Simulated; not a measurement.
**LaS (Fm-3m): phonons up a ladder of methods**

Wanted: the same phonon run on LaS (Fm-3m) at several levels of theory.

Calculated with an electronic-structure code; DFT PBEsol, scalar-relativistic, plane waves, PAW; PAW set soft_1, in the first sound run; inputs show where later runs differ.

Most raw output is cut from this account.

### Step 1. Set-up

The structure is cubic, space group Fm-3m (No. 225). Conventional cell: a = 5.854 Å, b = 5.854 Å, c = 5.854 Å, α = 90.00°, β = 90.00°, γ = 90.00°. Nearest to La lie 6 S at 2.93 Å. S has 6 La at 2.93 Å nearest. Farther neighbours and most contacts between anions are not listed.

### Step 2. Bringing the structure to rest

The cell and atoms are relaxed, since residual forces and stress would shift the frequencies.

input.yaml

```yaml
crystal:
  lattice:
    - [0.0, 2.927, 2.927]
    - [2.927, 0.0, 2.927]
    - [2.927, 2.927, 0.0]
  atoms:
    - { symbol: La, position: [0.0, 0.0, 0.0] }
    - { symbol: S, position: [0.5, 0.5, 0.5] }
kpoints:
  mp_grid: { grid: [12, 12, 12] }
hamiltonian:
  xc: pbesol
  pseudopotentials: { kind: paw, paw: { folder: soft_1 }, xc_functional: pbe }
scf:
  occupations: { method: gaussian, width: 0.1 }
output:
  forces: true
  stress: true
  eigenvalues: true
  write_density: true
  write_potential: true
  elf: true
  volumetric_format: npy
relax:
  adjacent_minimum: "off"
  f_tol: 0.005
  max_steps: 80
  cell: { stress_tol: 0.05 }
```

On the command line:

```
> dft run input.yaml --threads 4 --pin off --max-ram 16384MiB --backend cpu --events-out ev --progress --plain --runs-dir out
```

Elapsed: 5 s, on 4 threads of Arm Neoverse V1, shared host; peak memory 0.4 GiB.

This run has no spin polarisation although its electron count is odd.

Step by step:

```tsv
step	energy less that of the first step (eV)	largest force component (eV/Å)	pressure (GPa)	volume (Å³)
1	0.0000	0.0000	-2.13	50.15
2	0.0067	0.0000	3.19	47.32
3	-0.0085	0.0000	-0.13	48.98
4	-0.0086	0.0000	0.00	48.91
5*	-0.0085	0.0000	0.00	48.91
```

Relaxation steps marked * repeat the geometry before them on a plane-wave basis chosen anew for their cell, so energy and pressure can jump there. Relaxation step 2 was tried and not accepted.

The run keeps the 48 symmetry operations that it works with, so distortions that break them were not tested.

```tsv
conventional cell, symmetrised	before	after	change
a (Å)	5.854	5.805	-0.8 %
b (Å)	5.854	5.805	-0.8 %
c (Å)	5.854	5.805	-0.8 %
volume (Å³/atom)	25.08	24.46	-2.5 %
```

The relaxed structure:

```cif
data_structure
_symmetry_space_group_name_H-M 'P 1'
_symmetry_Int_Tables_number 1
_cell_length_a 4.1049
_cell_length_b 4.1049
_cell_length_c 4.1049
_cell_angle_alpha 60.000
_cell_angle_beta 60.000
_cell_angle_gamma 60.000
_cell_volume 48.91
loop_
_atom_site_label
_atom_site_type_symbol
_atom_site_fract_x
_atom_site_fract_y
_atom_site_fract_z
_atom_site_occupancy
La1 La 0.00000 0.00000 0.00000 1
S2 S 0.50000 0.50000 0.50000 1
```

This step gave:

- pressure: -0.004513 GPa
- volume per atom: 24.46 Å³
- gap on the k-mesh: 0 eV

ELF in the ac plane of the conventional cell at fractional y = 0.000, with atoms of La and S within 0.2 Å of it. It is the smooth field of the valence electrons, not physical close to the nuclei.

Ten even steps from '0' (0.08) to '9' (0.82), each cell a mean:
```
2793389317952784
8972289989951598
7630158898630157
2100012332200012
6541002343100355
9984037998512699
5895169768832897
0596278206943981
1795278427933893
8995159889722899
9863015776301588
3220001221000123
4310035565410023
9851269999840379
6883289758951697
0694398105962782
```
Columns run along a (5.8 Å), rows up along c (5.8 Å), edges of the conventional cell, whose origin can differ from the input's. Atoms in or near the plane, at fractional coordinates: La at (0.00, 0.00), La at (0.50, 0.50), S at (0.50, 0.00), S at (0.00, 0.50).

Valence density in the ac plane of the conventional cell at fractional y = 0.000, with atoms of La and S within 0.2 Å of it. It is the smooth field of the valence electrons, not physical close to the nuclei.

Ten even steps from '0' (0.1 e/Å³) to '9' (1.8 e/Å³), each cell a mean:
```
9951125435311389
8730013554200258
4210001222100023
1000000110000001
1100000121000001
4310013564200123
5531027998410245
1541148999621253
3531138999511254
5420025887300135
2210002342100012
1000000110000001
2100000111000001
6420012343100135
9841024555310279
9962125315411489
```
Columns run along a (5.8 Å), rows up along c (5.8 Å), edges of the conventional cell, whose origin can differ from the input's. Atoms in or near the plane, at fractional coordinates: La at (0.00, 0.00), La at (0.50, 0.50), S at (0.50, 0.00), S at (0.00, 0.50).

Electrostatic potential energy in the ac plane of the conventional cell at fractional y = 0.000, with atoms of La and S within 0.2 Å of it. With pseudopotentials it is smooth inside the atoms' cores, unlike the true potential.

Values in eV, 16 rows by 16 columns, each cell a mean:
```
-11 -27 -19   2   9   5 -19 -29 -27 -27  -3   9   6  -8 -28 -18
-28 -24  -7   6  11  10  -2 -19 -22 -10   6  11   9   0 -18 -28
-10  -4   4  10  12  12  10   5   4   8  11  13  11   7   0  -8
  6   8  10  12  13  12  11   9   9  10  12  13  12  11   9   6
  9  10  12  13  12  10   6   2   1   4   8  11  13  13  11   9
 -6   2  10  12  10   4  -7 -19 -21 -13   0   8  12  11   6  -3
-29 -20   2  10   8  -4 -24 -27 -24 -28 -13   4  10   8 -10 -27
-22 -29  -6   9   6 -10 -28 -11  -1 -24 -21   1   9   4 -22 -27
-27 -27  -3   9   6  -8 -28 -18 -11 -27 -19   2   9   5 -19 -29
-22 -10   6  11   9   0 -18 -28 -28 -24  -7   6  11  10  -2 -19
  4   8  11  13  11   7   0  -8 -10  -4   4  10  12  12  10   5
  9  10  12  13  12  11   9   6   6   8  10  12  13  12  11   9
  1   4   8  11  13  13  11   9   9  10  12  13  12  10   6   2
-21 -13   0   8  12  11   6  -3  -6   2  10  12  10   4  -7 -19
-24 -28 -13   4  10   8 -10 -27 -29 -20   2  10   8  -4 -24 -27
 -1 -24 -21   1   9   4 -22 -27 -22 -29  -6   9   6 -10 -28 -11
```
Columns run along a (5.8 Å; values clipped at the 3rd and 97th percentile), rows up along c (5.8 Å), edges of the conventional cell, whose origin can differ from the input's. Atoms in or near the plane, at fractional coordinates: La at (0.00, 0.00), La at (0.50, 0.50), S at (0.50, 0.00), S at (0.00, 0.50).

In this step the volume went from 25.08 to 24.46 Å³/atom.

### Step 3. Tight relaxation

Phonons need a cell at rest on their own settings, so the relaxation is repeated with tight tolerances on forces and stress, using the mesh and the filling of the phonon run that follows.

input.yaml, the sections that differ from step 2:

```yaml
crystal:
  lattice:
    - [0.0, 2.902631149, 2.902631149]
    - [2.902631149, 0.0, 2.902631149]
    - [2.902631149, 2.902631149, 0.0]
  atoms:
    - { symbol: La, position: [0.0, 0.0, 0.0] }
    - { symbol: S, position: [0.5, 0.5, 0.5] }
scf:
  occupations: { method: methfessel_paxton, width: 0.2 }
output:
  forces: true
  stress: true
  eigenvalues: true
relax:
  adjacent_minimum: "off"
  f_tol: 0.001
  max_steps: 60
  cell: { stress_tol: 0.01 }
# kpoints, hamiltonian: as in step 2
```

It took 3.7 s on 4 threads; peak memory 0.39 GiB.

Little changed from the start: no atom moved by 0.005 Å and no cell edge by 0.1 %.

This step gave:

```
pressure        : -3.14e-5 GPa
volume per atom : 24.45 Å³
```

The forces vanish by symmetry and the pressure is 0.000 GPa, within the tolerances set. The cell now holds 24.45 Å³/atom.

### Step 4. Phonons at this level, cutoff 420 eV, level PBEsol, PAW; PAW set soft 1

Phonons at the base level, against which the other rungs are read.

input.yaml, the sections that differ from step 3:

```yaml
crystal:
  lattice:
    - [0.0, 2.9024576114, 2.9024576114]
    - [2.9024576114, 0.0, 2.9024576114]
    - [2.9024576114, 2.9024576114, 0.0]
  atoms:
    - { symbol: La, position: [0.0, 0.0, 0.0] }
    - { symbol: S, position: [0.5, 0.5, 0.5] }
output:
  eigenvalues: true
phonons:
  method: dfpt
# kpoints, hamiltonian, scf: as in step 3
# relax: removed
```

It took 10 s on 4 threads; peak memory 0.7 GiB.

This step gave:

```
sum-rule residual before enforcement                    : 2.25e-5 eV/Å²
point group                                             : m-3m
highest optical mode at the zone centre (no LO-TO term) : 268.3 cm⁻¹
lowest optical zone-centre mode                         : 268.3 cm⁻¹
```

Patterns of degenerate modes are one choice out of their space. The modes at Γ (shares of kinetic energy by element, %):

```tsv
mode	frequency (cm⁻¹)	symmetry	La %	S %
1	0.0	acoustic	81	19
2	0.0	acoustic	81	19
3	0.0	acoustic	81	19
4	268.3	T1u	19	81
5	268.3	T1u	19	81
6	268.3	T1u	19	81
```

Displacements in mode 4 (268.3 cm⁻¹), the largest set to 1:
```
La1 -0.23  0.00  0.00
S2   1.00  0.00  0.00
```

Acoustic zeros apart, the lowest mode solved is real, 268 cm⁻¹.

### Step 5. Relaxation at the next level, cutoff 420 eV, level LDA, PAW; PAW set soft 1

LDA is the simplest rung. It overbinds, so a smaller cell is to be expected. The cell is relaxed at this level first, starting from the base cell; the level goes from PBEsol, PAW; PAW set soft_1 to LDA, PAW; PAW set soft_1.

This step: DFT LDA, scalar-relativistic, plane waves, PAW; PAW set soft_1.

input.yaml, the sections that differ from step 4:

```yaml
hamiltonian:
  xc: lda
  pseudopotentials: { kind: paw, paw: { folder: soft_1 }, xc_functional: pbe }
output:
  forces: true
  stress: true
  eigenvalues: true
relax:
  adjacent_minimum: "off"
  f_tol: 0.001
  max_steps: 60
  cell: { stress_tol: 0.01 }
# crystal, kpoints, scf: as in step 4
# phonons: removed
```

It took 4.8 s on 4 threads; peak memory 0.38 GiB.

Relaxation path:

```tsv
step	energy less that of the first step (eV)	largest force component (eV/Å)	pressure (GPa)	volume (Å³)
1	0.0000	0.0000	-1.77	48.90
2	0.0063	0.0000	2.90	46.61
3	-0.0054	0.0000	-0.09	48.01
4	-0.0054	0.0000	0.00	47.96
5*	-0.0053	0.0000	0.00	47.96
```

Relaxation steps marked * repeat the geometry before them on a plane-wave basis chosen anew for their cell, so energy and pressure can jump there. Relaxation step 2 was tried and not accepted.

Forces are held to the 48 operations that the run works with; a distortion that breaks them can't arise in this run.

```tsv
conventional cell, symmetrised	before	after	change
a (Å)	5.805	5.767	-0.6 %
b (Å)	5.805	5.767	-0.6 %
c (Å)	5.805	5.767	-0.6 %
volume (Å³/atom)	24.45	23.98	-1.9 %
```

The relaxed structure:

```xyz
2
Lattice="0.0000 2.8837 2.8837 2.8837 0.0000 2.8837 2.8837 2.8837 0.0000" Properties=species:S:1:pos:R:3 pbc="T T T"
La    0.0000    0.0000    0.0000
S     2.8837    2.8837    2.8837
```

This step gave:

* pressure: 8.98e-4 GPa
* volume per atom: 23.98 Å³

The volume is 23.98 Å³/atom, -1.9 % against the base level.

### Step 6. Phonons at this level, cutoff 420 eV, level LDA, PAW; PAW set soft 1

Phonons at this level's own cell.

input.yaml, the sections that differ from step 5:

```yaml
crystal:
  lattice:
    - [0.0, 2.883704763, 2.883704763]
    - [2.883704763, 0.0, 2.883704763]
    - [2.883704763, 2.883704763, 0.0]
  atoms:
    - { symbol: La, position: [0.0, 0.0, 0.0] }
    - { symbol: S, position: [0.5, 0.5, 0.5] }
output:
  eigenvalues: true
phonons:
  method: dfpt
# kpoints, hamiltonian, scf: as in step 5
# relax: removed
```

Elapsed: 10 s, on 4 threads; peak memory 0.67 GiB.

Patterns of degenerate modes are one choice out of their space. Modes at Γ, with each element's share of the kinetic energy:

```tsv
mode	frequency (cm⁻¹)	symmetry	La %	S %
1	0.0	acoustic	81	19
2	0.0	acoustic	81	19
3	0.0	acoustic	81	19
4	275.6	T1u	19	81
5	275.6	T1u	19	81
6	275.6	T1u	19	81
```

The highest optical mode at the zone centre (no LO-TO term) is 275.6 cm⁻¹, +7.3 cm⁻¹ against the base run, at a volume -1.9 % from the base.

### Step 7. Relaxation at the next level, cutoff 500 eV, level r2SCAN, PAW; PAW set soft 1

The meta-GGA r2SCAN uses the kinetic energy density and often gives cells nearer experiment than a GGA. The cell is relaxed at this level first, starting from the base cell; the level goes from PBEsol, PAW; PAW set soft_1 to r2SCAN, PAW; PAW set soft_1, with a cutoff of 500 eV.

This step: DFT r2SCAN, scalar-relativistic, plane waves, PAW; PAW set soft_1.

input.yaml

```yaml
crystal:
  lattice:
    - [0.0, 2.9024576114, 2.9024576114]
    - [2.9024576114, 0.0, 2.9024576114]
    - [2.9024576114, 2.9024576114, 0.0]
  atoms:
    - { symbol: La, position: [0.0, 0.0, 0.0] }
    - { symbol: S, position: [0.5, 0.5, 0.5] }
kpoints:
  mp_grid: { grid: [12, 12, 12] }
hamiltonian:
  xc: r2scan
  pseudopotentials: { kind: paw, paw: { folder: soft_1 } }
scf:
  occupations: { method: methfessel_paxton, width: 0.2 }
output:
  forces: true
  stress: true
  eigenvalues: true
relax:
  adjacent_minimum: "off"
  f_tol: 0.001
  max_steps: 60
  cell: { stress_tol: 0.01 }
```

Wall time 14 s (4 threads); peak memory 0.56 GiB; 53 s of CPU time.

Step by step:

```tsv
step	energy less that of the first step (eV)	largest force component (eV/Å)	pressure (GPa)	volume (Å³)
1	0.0000	0.0000	3.95	48.90
2	0.0237	0.0000	-4.51	54.28
3	-0.0247	0.0000	-0.38	51.27
4	-0.0250	0.0000	-0.01	51.04
5	-0.0250	0.0000	0.00	51.04
6*	-0.0253	0.0000	0.00	51.04
```

Relaxation steps marked * repeat the geometry before them on a plane-wave basis chosen anew for their cell, so energy and pressure can jump there. Relaxation step 2 was tried and not accepted.

The run keeps the 48 symmetry operations that it works with, so distortions that break them were not tested.

```tsv
conventional cell, symmetrised	before	after	change
a (Å)	5.805	5.888	+1.4 %
b (Å)	5.805	5.888	+1.4 %
c (Å)	5.805	5.888	+1.4 %
volume (Å³/atom)	24.45	25.52	+4.4 %
```

The relaxed structure:

```xyz
2
Lattice="0.0000 2.9441 2.9441 2.9441 0.0000 2.9441 2.9441 2.9441 0.0000" Properties=species:S:1:pos:R:3 pbc="T T T"
La    0.0000    0.0000    0.0000
S     2.9441    2.9441    2.9441
```

This step gave:

- pressure: -4.28e-4 GPa
- volume per atom: 25.52 Å³

The volume is 25.52 Å³/atom, +4.4 % against the base level.

The cell grew by 4.4 % in volume.

### Step 8. Phonons at this level, cutoff 500 eV, level r2SCAN, PAW; PAW set soft 1

input.yaml, the sections that differ from step 7:

```yaml
crystal:
  lattice:
    - [0.0, 2.9440686474, 2.9440686474]
    - [2.9440686474, 0.0, 2.9440686474]
    - [2.9440686474, 2.9440686474, 0.0]
  atoms:
    - { symbol: La, position: [0.0, 0.0, 0.0] }
    - { symbol: S, position: [0.5, 0.5, 0.5] }
output:
  eigenvalues: true
phonons:
  method: dfpt
# kpoints, hamiltonian, scf: as in step 7
# relax: removed
```

Wall time 34 s (4 threads); peak memory 1.6 GiB; 2.2 min of CPU time.

The highest optical mode at the zone centre (no LO-TO term) is 258.4 cm⁻¹, -9.8 cm⁻¹ against the base run, at a volume +4.4 % from the base.

### Step 9. The series together

Times are for 4 threads of Arm Neoverse V1, shared host. The series side by side:

```tsv
no.	level	highest optical mode at the zone centre (no LO-TO term) (cm⁻¹)	volume per atom (Å³)	time	memory (GiB)
1	PBEsol, PAW; PAW set soft_1	268.3	24.45	10 s	0.70
2	LDA, PAW; PAW set soft_1	275.6	23.98	10 s	0.67
3	r2SCAN, PAW; PAW set soft_1	258.4	25.52	34 s	1.6
```

### Step 10. The ladder

All rungs together, with their cost.

Cost is the CPU time of the rung's last relaxation and its phonon run. Ladder, by row:

```tsv
level	volume (Å³/atom)	gap on mesh (eV)	highest optical mode at Γ (cm⁻¹)	lowest solved mode, acoustic zeros apart (cm⁻¹)	highest frequency (cm⁻¹)	zero-point energy (eV/cell)	mean ε∞	core-minutes
PBEsol, PAW; PAW set soft_1	24.45	0	268.3	268.3	–	–	–	0.9
LDA, PAW; PAW set soft_1	23.98	0	275.6	275.6	–	–	–	0.9
r2SCAN, PAW; PAW set soft_1	25.52	0	258.4	258.4	–	–	–	3.1
```

### Step 11. Summary of results

| Property | Result |
| --- | --- |
| highest optical mode at the zone centre (no LO-TO term), PBEsol, PAW; PAW set soft_1 | 268 cm⁻¹ |
| highest optical mode at the zone centre (no LO-TO term), LDA, PAW; PAW set soft_1 | 276 cm⁻¹ |
| highest optical mode at the zone centre (no LO-TO term), r2SCAN, PAW; PAW set soft_1 | 258 cm⁻¹ |

No cheaper rung comes within 2 % of the dearest one (r2SCAN, PAW; PAW set soft_1, 258 cm⁻¹) in this frequency. Cost alone does not say which rung is right; that takes a measurement or a higher method. Across the rungs the highest optical mode at the zone centre (no LO-TO term) spans 258 cm⁻¹ (r2SCAN, PAW; PAW set soft_1) to 276 cm⁻¹ (LDA, PAW; PAW set soft_1), a spread of 6.4 % of the base value, while the cell spans 23.98 (LDA, PAW; PAW set soft_1) to 25.52 Å³/atom (r2SCAN, PAW; PAW set soft_1). Rung by rung, a larger cell goes with a softer mode, which suggests that volume drives much of the spread. The phonon runs cost from 38 s (LDA, PAW; PAW set soft_1) to 2.2 min (r2SCAN, PAW; PAW set soft_1) of CPU time. With no gap, or one that is small against the smearing, the frequencies hang on the k mesh and the smearing, most of all near Kohn anomalies. The phonon runs are without spin polarisation, although the cell has an odd electron count. Spin-orbit coupling is left out, which can matter for the heavy elements here. The PAW files were made for PBE and serve the other functionals too. These are harmonic frequencies at zero temperature: anharmonic shifts, linewidths and thermal expansion are left out.

[Logs are printed without paths, hosts, clocks, repeated set-up lines and the standing remarks that a program may print on its own settings, such as how far it seeks lower states.]

[Hosts, paths, dates, database ids (printed as entryN), source tags and the programs' standing remarks are cut or masked in the printed files.]
